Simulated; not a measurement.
# N_S in SrAl2S4 (Cccm), charge 0, part 2 of 2

One charge state (0) of a substitutional impurity in SrAl2S4 (Cccm), run in a cell of 56 host atoms with 1 S taken out and 1 N put in.

Plane-wave PAW DFT, PBEsol; relaxation and single points of a defect supercell.

So far: The structure; Relaxing the atoms, PBEsol.

**3. Single point on the relaxed structure**

Level of this step: plane-wave PAW DFT, PBEsol; single point of a neutral defect supercell on the structure relaxed with PBEsol.

This run also reports how far each state near the gap is spread, and the spin density at the nuclei.

Input file q0_M1.point/input.yaml:

```yaml
crystal:
  checkpoint: "../q0_M1.relax.run"
  host: checkpoint
basis:
  ecutwfc: 420
  xc_grid: 2
hamiltonian:
  xc: pbesol
kpoints:
  mp_grid: { grid: [1, 1, 1], shift: [0.25, 0.25, 0.25] }
magnetization:
  spin_polarized: true
  initial_magnetization: 1
  spin_locking: { lock_magnetization: hard }
scf:
  occupations: { method: fixed }
  max_iter: 100
output:
  forces: true
  eigenvalues: true
  charged_corrections:
    epsilon: [5.15, 4.65, 4.64]
    static_epsilon: [9.32, 8.46, 7.92]
    defect_position: [0.322457, 0.677543, 0.588355]
  eigenstates: { localisation: true }
  populations: true
  efg: {}
  band_densities: [{ bands: [v1, v1] }, { bands: [c1, c1] }]
  write_density: true
  write_potential: true
  volumetric_format: npy
  elf: true
checkpoint:
  read: "../q0_M1.relax.run"
  write: "../q0_M1.point.run"
  compress: false
  write_wavefunctions: false
  write_every: 100000
```

On the command line:

```
$ dft run input.yaml --threads 2 --pin off --max-ram 3768MiB --backend cpu --events-out ev --progress --plain --runs-dir out
```

Numbers of over 12 decimals in the logs are rounded to 6 here.

The program printed:

```text
[...]
crystal.checkpoint: the structure is that of <dir>, a `relax` run, at its step 10: its result, under pbesol at a charge of 0 e; 56 atoms read, 0 with a starting moment; crystal.structure_sha256 for this input is
Sr: output.efg is read without spin–orbit coupling, which moves field gradients at and beside such atoms by some per cent and up to a factor of two; PAW files take it under magnetization.noncollinear and magnetization.spin_orbit
[...]
Crystal: 56 atoms, lattice volume = 1277.713 Å³
Basis set: ecut = 420 eV, 24919 PW (Γ), exchange–correlation on 200×162×160 points (8 copies of the dense FFT grid, shifted against one another)
Bands: 216, of which v1, the nominal top of the filled ones, is band 160 counted from 1 (159 counted from 0)
Symmetry: 1 space group operations
[...]
k-points: 1
[...]
Stability of the state it starts from, as read at its close in the collinear treatment: not read negative (Ritz values of 1 − χ₀K, real part plus size of imaginary part, from 0.73 to 1.1, by its mixing steps under no symmetry); [...]
Starting moments: Σ|m| = 1 μB on 56 of 56 sites; this step starts from the density that it was given
[...]
SCF iter   1: F=—  HF=-64220.237335 eV  |F-HF|=—  |Δ(HF+E_count)|=         —  Δρ=4.87e-7 (↑4.87e-7 ↓4.68e-7)  dr2=1.70e-8  dr2_m=5.53e-10  M=1.000 μB ∫|m|=1.112 μB  β_m=0.30  ethr=1.69e-11  ⟨swp⟩=4.0  Hψ=1040  notcnv=0
[...]
SCF iter   2: F=-64220.237335 eV  HF=-64220.237335 eV  |F-HF|=6.55e-11  |Δ(HF+E_count)|=   1.14e-9  Δρ=3.16e-7 (↑3.16e-7 ↓3.07e-7)  dr2=5.67e-9  dr2_m=3.40e-10  M=1.000 μB ∫|m|=1.112 μB  ethr=5.33e-12  ⟨swp⟩=7.0  Hψ=2164  notcnv=0
SCF 1 converged in 2 iterations: F = -64220.237335 eV  dr2 = 5.67e-9
[...]
SCF converged after 2 iterations
[...]
Magnetization: 1.0000 μB (160.0000 up, 159.0000 down)
Absolute magnetization: 1.1131 μB (∫|ρ↑−ρ↓|, with the PAW one-centre terms)
[...]
Per-site moments (μB) at R_I (Å): [(0.00115412, 1.262280), (0.00128917, 1.251284), (0.000193303, 1.268984), [... 53 left out ...]
Free energy (F): -64220.237335 eV
[...]
Internal energy: -64220.237335 eV  (E = F + TS)
E sigma→0 (E₀):  -64220.237335 eV
Fermi energy:    4.416794 (↑ 4.278588, ↓ 4.416794) eV
[...]
--- Forces (eV/Å), atoms counted from 1 ---
  atom   1  Sr    -0.00132009     0.00428138    -0.00006465
  atom   2  Sr    -0.00877396    -0.01394861    -0.00279016
  [... 3 atoms left out ...]
  atom   6  Sr     0.00059026    -0.00337729     0.00270465
  [... 3 atoms left out ...]
  atom  10  Al     0.00229901     0.01193137    -0.00210993
  [... 2 atoms left out ...]
  atom  13  Al    -0.00529890     0.00842308     0.00412646
  [... 12 atoms left out ...]
  atom  26  N     -0.00055193    -0.01086848    -0.00347955
  [... 2 atoms left out ...]
  atom  29  S      0.00301352    -0.00726818     0.00042343
  atom  30  S      0.00054504     0.00551290    -0.00196437
  atom  31  S      0.00523428     0.00704661     0.00073386
  [... 14 atoms left out ...]
  atom  46  S      0.00778159    -0.00433270     0.00065645
  atom  47  S     -0.01153947    -0.00279054     0.00368035
  [... 9 atoms left out ...]
  max |Σ_I F_I| component: 2.87e-5 eV/Å
--- PAW observables at the nuclei: V_zz in 10²¹ V/m², potentials from the cell's mean, atoms counted from 1 ---
  [... 2 lines on atoms farther from the defect left out ...]
  atom   2  Sr V_zz =    +4.306759   η = 0.3659   by run symmetry: allowed
            electrostatic potential = -5505.942917 V   contact ρ = 400380.240925 e/Å³   contact ρ_s (e/Å³): all electrons -0.006130, valence -0.005859
  [... 6 lines on atoms farther from the defect left out ...]
  atom   6  Sr V_zz =    +3.994586   η = 0.3233   by run symmetry: allowed
[...]
atom  10  Al V_zz =    -2.798469   η = 0.2592   by run symmetry: allowed
[...]
atom  13  Al V_zz =    -4.450815   η = 0.5535   by run symmetry: allowed
[...]
atom  26  N  V_zz =    +7.802695   η = 0.3636   by run symmetry: allowed
[...]
atom  29  S  V_zz =    +9.129638   η = 0.9610   by run symmetry: allowed
[...]
atom  30  S  V_zz =    -5.911188   η = 0.5828   by run symmetry: allowed
[...]
atom  31  S  V_zz =    -5.198735   η = 0.5713   by run symmetry: allowed
[...]
atom  46  S  V_zz =    -4.827471   η = 0.6086   by run symmetry: allowed
[...]
atom  47  S  V_zz =    -4.814301   η = 0.8327   by run symmetry: allowed
[...]
--- Band table (eV) ---
[...]
--- Löwdin populations: 56 sites ---
  site symbol       q [e]    m [muB]
     0     Sr      8.3203     0.0004
     1     Sr      8.3043     0.0016
  [... 3 atoms left out ...]
     5     Sr      8.3009     0.0011
  [... 3 atoms left out ...]
     9     Al      2.3623    -0.0231
  [... 2 atoms left out ...]
    12     Al      2.3222    -0.0266
  [... 12 atoms left out ...]
    25      N      5.9271     0.6843
  [... 2 atoms left out ...]
    28      S      6.5151     0.2704
    29      S      6.5727     0.0124
    30      S      6.5664     0.0023
  [... 14 atoms left out ...]
    45      S      6.5748    -0.0005
    46      S      6.5763     0.0029
  [... 9 atoms left out ...]
  spilling = 0.012328 (of n_electrons = 319.000000)
--- Band densities, each state counted as filled ---
  window                                       electrons  max residual (eV)  cut levels
  bands: [v1, v1]                    1.000000 + 1.000000             2.3e-5           0
  bands: [c1, c1]                    1.000000 + 1.000000             4.3e-5           0
```

Elapsed: 71 s, on 2 threads of Arm Neoverse V2, shared host; peak memory 2.7 GiB.

States next to the filling edge at the first k-point, on the run's own zero (eigenstates.tsv). The participation number counts the atoms that a state is spread over, of 56; bands count from 0.

```tsv
spin	band	energy (eV)	occupation	participation	largest share on	share
down	153	4.026	1.00	25.1	N26	0.10
down	154	4.063	1.00	24.1	S27	0.10
down	155	4.177	1.00	25.7	S43	0.06
down	156	4.224	1.00	26.9	S29	0.08
down	157	4.251	1.00	21.5	S35	0.08
down	158	4.417	1.00	4.7	N26	0.44
down	159	5.055	0.00	2.8	N26	0.54
down	160	8.355	0.00	40.6	Sr2	0.05
down	161	8.423	0.00	45.1	Sr4	0.04
down	162	8.452	0.00	45.4	Al9	0.04
down	163	8.479	0.00	40.6	Al23	0.05
up	154	3.947	1.00	13.7	N26	0.23
up	155	4.144	1.00	31.6	N26	0.06
up	156	4.200	1.00	31.6	S55	0.05
up	157	4.218	1.00	19.5	S29	0.12
up	158	4.248	1.00	25.3	S35	0.07
up	159	4.279	1.00	21.7	N26	0.13
up	160	8.353	0.00	40.7	Sr2	0.05
up	161	8.410	0.00	43.5	Al13	0.05
up	162	8.431	0.00	45.2	Sr4	0.05
up	163	8.477	0.00	40.8	Al23	0.05
up	164	8.561	0.00	46.2	Al21	0.04
```

Under PBEsol at one point at (¼, ¼, ¼), the highest filled state is spin down, spread over 5 of 56 atoms, and the lowest empty one, 0.64 eV above it, is spin down, spread over 3 of 56 atoms.

Löwdin populations of the atoms near the centre, and their excess over far atoms of the same element, which can also hold differences between inequivalent host sites (the log counts sites from 0):

```tsv
atom	distance from the centre (Å)	electrons	excess
N26	0.50	5.927	-
Al13	2.01	2.322	-0.132
Al10	2.26	2.362	-0.091
Sr6	2.81	8.301	-0.017
Sr2	3.01	8.304	-0.014
S30	3.22	6.573	0.005
S29	3.32	6.515	-0.053
S31	3.61	6.566	-0.002
```

The largest moments in the atoms' spheres: N26 0.44, S29 0.16, S30 0.01, S45 0.01, S55 0.01, S25 0.01 μB.

Isotropic hyperfine couplings from the contact spin densities (Fermi contact term with core polarisation, no dipolar part), the largest:

```tsv
atom	isotope	distance from the centre (Å)	contact spin density (e/Å³)	A (MHz)
Al13	27Al	2.01	-0.221	-38.1
Al10	27Al	2.26	-0.169	-29.2
N26	14N	0.50	0.301	14.4
S30	33S	3.22	0.125	6.3
Al15	27Al	5.80	0.0341	5.9
Al9	27Al	5.46	0.0266	4.6
Al12	27Al	3.74	0.0235	4.1
S25	33S	5.96	0.0514	2.6
Al14	27Al	3.84	0.0149	2.6
S31	33S	3.61	0.0137	0.7
```

Spin density in the ab plane at fractional z = 0.591, through the centre, with atoms of Sr and Al and N and S within 0.45 Å of it.

Values in e/Å³, 13 rows by 16 columns, each cell a mean:
```
0.00 0.00 0.00 0.00 0.00 0.00 0.00 0.00 0.00 0.00 0.00 0.00 0.00 0.00 0.00 0.00
0.00 0.00 0.00 0.00 0.00 0.00 0.00 0.00 0.00 0.00 0.00 0.00 0.00 0.00 0.00 0.00
0.00 0.00 0.00 0.04 0.01 0.00 0.00 0.00 0.00 0.00 0.00 0.00 0.00 0.00 0.00 0.00
0.00 0.00 0.00 0.13 0.35 0.15 0.01 0.00 0.00 0.00 0.00 0.00 0.00 0.00 0.00 0.00
0.00 0.00 0.00 0.01 0.08 0.22 0.03 0.00 0.00 0.00 0.00 0.00 0.00 0.00 0.00 0.00
0.00 0.00 0.00 0.00 0.00 0.01 0.01 0.00 0.00 0.00 0.00 0.00 0.00 0.00 0.00 0.00
0.00 0.00 0.00 0.00 0.00 0.00 0.00 0.00 0.00 0.00 0.00 0.00 0.00 0.00 0.00 0.00
0.00 0.00 0.00 0.00 0.00 0.00 0.00 0.00 0.00 0.00 0.00 0.00 0.00 0.00 0.00 0.00
0.00 0.00 0.00 0.00 0.00 0.00 0.00 0.00 0.00 0.00 0.00 0.00 0.00 0.00 0.00 0.00
0.00 0.00 0.00 0.00 0.00 0.00 0.00 0.00 0.00 0.00 0.00 0.00 0.00 0.00 0.00 0.00
0.00 0.00 0.00 0.00 0.00 0.00 0.00 0.00 0.00 0.00 0.00 0.00 0.00 0.00 0.00 0.00
0.00 0.00 0.00 0.00 0.00 0.00 0.00 0.00 0.00 0.00 0.00 0.00 0.00 0.00 0.00 0.00
0.00 0.00 0.00 0.00 0.00 0.00 0.00 0.00 0.00 0.00 0.00 0.00 0.00 0.00 0.00 0.00
```
Columns run along a (14.7 Å), rows up along b (12.0 Å). Atoms in or near the plane, at fractional coordinates: Sr at (0.37, 0.87), Sr at (0.87, 0.38), Al at (0.12, 0.88), Al at (0.62, 0.38), Al at (0.13, 0.37), Al at (0.63, 0.87), N at (0.28, 0.70), S at (0.83, 0.17), S at (0.34, 0.16), S at (0.84, 0.66).

Valence density in the ab plane at fractional z = 0.591, through the centre, with atoms of Sr and Al and N and S within 0.45 Å of it. It is the smooth field of the valence electrons, not physical close to the nuclei.

Ten steps, logarithmic in the rise over the least value, from '0' (0.0 e/Å³) to '9' (3.4 e/Å³), each cell a mean:
```
22334555433345654222222334555431000000111
22333344332357887532233333444321000000001
12343223332247899863233443233321100000001
12334323443224799986323344323332110000000
01123344565432368886422233334454431100000
11112234678764224565321122234566654210000
22221123579997421122222221123457777542111
23443222358998631011234443211346766764211
34566532224687642101234565432124677776422
24567764212345432100124677653212467776422
12467776421112221100123567765321234555432
12345666531100110000112456665432233333322
22334555432100000001122345555432356653222
23333444332100000001123333444332368887422
23444323332100000000123332233322257999853
22344322333210000000012333223433235899974
32233333454432100000001223334555443478875
32122233456665321000011112234567665434554
22222112356777643111122221123467777643222
23443221235776775311233433211346765764211
23556542223577676531234565432124677775321
23466664322356776532124567653212456765421
12356766432234555432123467765321123444321
12345666532223333322122356665421011222211
```
Columns run along a (14.7 Å), rows up along b (12.0 Å). Atoms in or near the plane, at fractional coordinates: Sr at (0.37, 0.87), Sr at (0.87, 0.38), Al at (0.12, 0.88), Al at (0.62, 0.38), Al at (0.13, 0.37), Al at (0.63, 0.87), N at (0.28, 0.70), S at (0.83, 0.17), S at (0.34, 0.16), S at (0.84, 0.66).

Electrostatic potential energy in the ab plane at fractional z = 0.591, through the centre, with atoms of Sr and Al and N and S within 0.45 Å of it. With pseudopotentials it is smooth inside the atoms' cores, unlike the true potential.

Ten even steps from '0' (-34 eV) to '9' (10 eV), each cell a mean:
```
98877788999876668899999877888999999999999
99754567999873003689998765578999999999999
99865655799974000058999865555899999999999
99986555589987300016899975565589999999999
99998755578999851014789998654578999999999
99999988753589987656789999877777789999999
99999999960016999888899999999885114799999
99999999995002899999999999999996101279999
99877899999855899999999877999999611027999
99863479999999999999999743589999974237999
99974247999999999999999863258999999888999
99998657899999999999999887567999888899999
99887888999999999999998767788999876678999
99865568999999999999998645568999861014789
99875555789999999999998756656899872000268
89986555579999999999999865655689986200037
89998755468999999999999997555688998741026
89999987777778999999999999887776568987667
89999999986212689999999999999973002699888
99999999998301148999999999999996112169999
99887899999731105899999878999999621027999
99975579999985225899999854689999985347999
99986447999999888899999874358999999989999
99988767899988899999999987667999999999999
```
Columns run along a (14.7 Å; values clipped at the 3rd and 97th percentile), rows up along b (12.0 Å). Atoms in or near the plane, at fractional coordinates: Sr at (0.37, 0.87), Sr at (0.87, 0.38), Al at (0.12, 0.88), Al at (0.62, 0.38), Al at (0.13, 0.37), Al at (0.63, 0.87), N at (0.28, 0.70), S at (0.83, 0.17), S at (0.34, 0.16), S at (0.84, 0.66).

**4. A variation**

The first relaxation is repeated from another random start, with a change in its input.

Input file q0_M1.try1/input.yaml:

```yaml
crystal:
  lattice:
    - [0.0, 10.36681714, 10.41477439]
    - [5.91708564, 0.0, 10.41477439]
    - [5.91708564, 10.36681714, 0.0]
  atoms:
    - { symbol: Sr, position: [0.375, 0.875, 0.125] }
    - { symbol: Sr, position: [0.375, 0.875, 0.625] }
[... 3 atom lines left out ...]
    - { symbol: Sr, position: [0.125, 0.625, 0.875] }
[... 3 atom lines left out ...]
    - { symbol: Al, position: [0.11860939, 0.88139061, 0.61981368] }
[... 1 atom line left out ...]
    - { symbol: Al, position: [0.61860939, 0.38139061, 0.61981368] }
    - { symbol: Al, position: [0.38139061, 0.61860939, 0.38018632] }
    - { symbol: Al, position: [0.38139061, 0.61860939, 0.88018632] }
[... 11 atom lines left out ...]
    - { symbol: S, position: [0.32363615, 0.67636385, 0.59106717] }
[... 2 atom lines left out ...]
    - { symbol: S, position: [0.17636385, 0.82363615, 0.40893283] }
    - { symbol: S, position: [0.17636385, 0.82363615, 0.90893283] }
    - { symbol: S, position: [0.67636385, 0.32363615, 0.40893283] }
[... 14 atom lines left out ...]
    - { symbol: S, position: [0.08256904, 0.08256904, 0.66743096] }
[... 9 atom lines left out ...]
    - { symbol: S, position: [0.91743096, 0.91743096, 0.83256904] }
  supercell: [1, 1, 1]
  defects: [{ substitution: { at: 25, symbol: "N" } }]
basis:
  ecutwfc: 420
  xc_grid: 2
hamiltonian:
  xc: pbesol
kpoints:
  mp_grid: { grid: [1, 1, 1], shift: [0.25, 0.25, 0.25] }
magnetization:
  spin_polarized: true
  initial_magnetization: 1
  spin_locking: { lock_magnetization: hard }
scf:
  occupations: { method: fixed }
  max_iter: 100
output:
  forces: true
  charged_corrections:
    epsilon: [5.15, 4.65, 4.64]
    static_epsilon: [9.32, 8.46, 7.92]
    defect_position: [0.322457, 0.677543, 0.588355]
relax:
  f_tol: 0.2
  max_steps: 40
  random_displacement: { amplitude: 0.05, seed: 4562 }
```

The program printed:

```text
[...]
Crystal: 56 atoms, lattice volume = 1277.713 Å³
Basis set: ecut = 420 eV, 24919 PW (Γ), exchange–correlation on 200×162×160 points (8 copies of the dense FFT grid, shifted against one another)
Bands: 216, of which v1, the nominal top of the filled ones, is band 160 counted from 1 (159 counted from 0)
Symmetry: 1 space group operations
k-points: 1
[...]
Starting moments: Σ|m| = 1 μB on 56 of 56 sites
[...]
SCF iter   1: F=—  HF=-64229.090020 eV  |F-HF|=—  |Δ(HF+E_count)|=         —  Δρ=2.11e-2 (↑1.85e-2 ↓2.11e-2)  dr2=2.97e1  dr2_m=4.08e-1  M=1.000 μB ∫|m|=1.020 μB  β_m=0.30  ethr=3.10e-3  ⟨swp⟩=8.5  Hψ=1527  notcnv=0  defer=108
[...]
SCF iter   9: F=-64218.323649 eV  HF=-64218.323648 eV  |F-HF|=7.87e-7  |Δ(HF+E_count)|=   6.86e-5  Δρ=6.42e-6 (↑5.73e-6 ↓6.42e-6)  dr2=2.64e-6  dr2_m=6.31e-8  M=1.000 μB ∫|m|=1.119 μB  ethr=8.84e-9  ⟨swp⟩=4.0  Hψ=1146  notcnv=0
SCF 1 converged in 9 iterations: F = -64218.323649 eV  dr2 = 2.64e-6
[...]
relax step   1: F+E_penalty+E_count = -64218.32364919 eV  Δ(F+E_penalty+E_count) = +0.000e0 eV  max|allowed force component| = 3.052e0 eV/Å  Δτ_max = 0.0000 Å  (9 SCF iters, dr2 threshold 1.00e-4 eV, accepted)
[...]
relax step   2: F+E_penalty+E_count = -64219.59966678 eV  Δ(F+E_penalty+E_count) = -1.276e0 eV  max|allowed force component| = 1.874e0 eV/Å  Δτ_max = 0.1989 Å  (7 SCF iters, dr2 threshold 1.00e-4 eV, accepted)
[...]
atom   2  Sr     0.00692747     0.00248946     0.01013234
  [... 3 atoms left out ...]
  atom   6  Sr    -0.00010500    -0.01116817     0.01955452
  [... 3 atoms left out ...]
  atom  10  Al     0.02884890     0.08634094     0.01084294
  [... 2 atoms left out ...]
  atom  13  Al    -0.01127074     0.10297507     0.01525871
  [... 12 atoms left out ...]
  atom  26  N     -0.03602397    -0.14905633    -0.06435957
  [... 2 atoms left out ...]
  atom  29  S      0.02474254    -0.00534025     0.01396463
  atom  30  S     -0.00003548     0.00765507     0.00789059
  atom  31  S     -0.01828052    -0.02448457     0.00756602
  [... 14 atoms left out ...]
  atom  46  S     -0.02134737    -0.00611053     0.02822394
  [... 9 atoms left out ...]
  atom  56  S      0.00217100    -0.02047109     0.00845750
  max |Σ_I F_I| component: 5.19e-5 eV/Å
--- Band table (eV) ---
[...]
--- Relaxed structure (6 steps of the walk, 6 accepted, 0 SCFs on fresh bases) ---
  F+E_penalty+E_count = -64220.22980000 eV   max|allowed force component| = 1.491e-1 eV/Å
  atoms:
    - { symbol: Sr, position: [0.378693, 0.871548, 0.121499] }
    - { symbol: Sr, position: [0.377119, 0.856699, 0.609286] }
    [... 3 atoms left out ...]
    - { symbol: Sr, position: [0.123625, 0.625560, 0.875049] }
    [... 3 atoms left out ...]
    - { symbol: Al, position: [0.119986, 0.880279, 0.624973] }
    [... 2 atoms left out ...]
    - { symbol: Al, position: [0.383096, 0.621442, 0.396927] }
    [... 12 atoms left out ...]
    - { symbol: N, position: [0.305246, 0.719782, 0.565183] }
    [... 2 atoms left out ...]
    - { symbol: S, position: [0.181904, 0.824568, 0.409098] }
    - { symbol: S, position: [0.178598, 0.818718, 0.904925] }
    - { symbol: S, position: [0.676310, 0.323191, 0.409761] }
    [... 14 atoms left out ...]
    - { symbol: S, position: [0.076163, 0.087597, 0.672720] }
    [... 9 atoms left out ...]
    - { symbol: S, position: [0.917179, 0.917095, 0.836200] }
[key lines of the parts left out:]
SCF converged after 8 iterations
Magnetization: 1.0000 μB (160.0000 up, 159.0000 down)
Free energy (F): -64220.229800 eV
Fermi energy:    4.417013 (↑ 4.278118, ↓ 4.417013) eV
```

Wall time 7.1 min (2 threads); peak memory 2.9 GiB; 14 min of CPU time.

The run converged with other settings, drawn as a test and not checked for convergence; the results below rest on the first set.

What was changed: loose forces.

Its energy stands 0.008 eV above that of the sound run.

From the caveats of place-levels on the PBEsol run of this state at one point at (¼, ¼, ¼), each cut to its opening words:

- charge 0 (1 μB): its displacements don't fall off away from the defect: farther atoms stand 0.04 Å off the host's places

**5. Results**

```yaml
charge: 0
total_moment: 1.00 μB, locked in the input
energy_gained_in_the_first_finished_relaxation_of_this_state_as_set_up: 2.13 eV, from the randomly displaced start
largest_displacement_from_the_ideal_sites: 0.50 Å
neighbours_of_n26: Al 1.83, Al 1.85, Sr 2.79, S 2.87, Sr 3.25, S 3.41, S 3.45 Å
move_of_n26_off_its_site: 0.50 Å
highest_filled_state_at_the_first_k_point: spin down, spread over 5 of 56 atoms
lowest_empty_state_at_the_first_k_point: 0.64 eV above it, spin down, spread over 3 of 56 atoms
largest_moment_in_an_atom_s_sphere: 0.44 μB on N26
largest_contact_hyperfine_coupling: -38 MHz (27Al, Al13)
```

In words: At charge 0 the cell relaxes by 2.13 eV from its start (a figure that depends in part on that start) in its first finished relaxation; after the last one (PBEsol) atoms stand up to 0.50 Å from the ideal sites; at the first k-point the highest filled state is spread over 5 of 56 atoms and the lowest empty one lies 0.64 eV above it. place-levels (PBEsol) holds charge 0 at 1 μB, and puts (0/−1) at 0.60 eV above the valence top, with a gap of 3.80 eV. The energy fell by 2.132 eV from the randomly displaced start; against the sites as typed, N26 ends farthest off, by 0.50 Å. What this leaves open: one k-point off the zone centre stands for the whole zone; PBEsol makes the gap too small and tends to spread out bound carriers.

[Logs are printed without paths, hosts, clocks, repeated set-up lines and the standing remarks that a program may print on its own settings, such as how far it seeks lower states.]

[Hosts, paths, dates, database ids (printed as entryN), source tags and the programs' standing remarks are cut or masked in the printed files.]

[A defect's name tells the site on which it was built; relaxed atoms can leave that site.]

[For some hosts the program warned that the k-mesh of the response run may be too coarse for force constants and the static dielectric constant; such warnings are not shown here.]
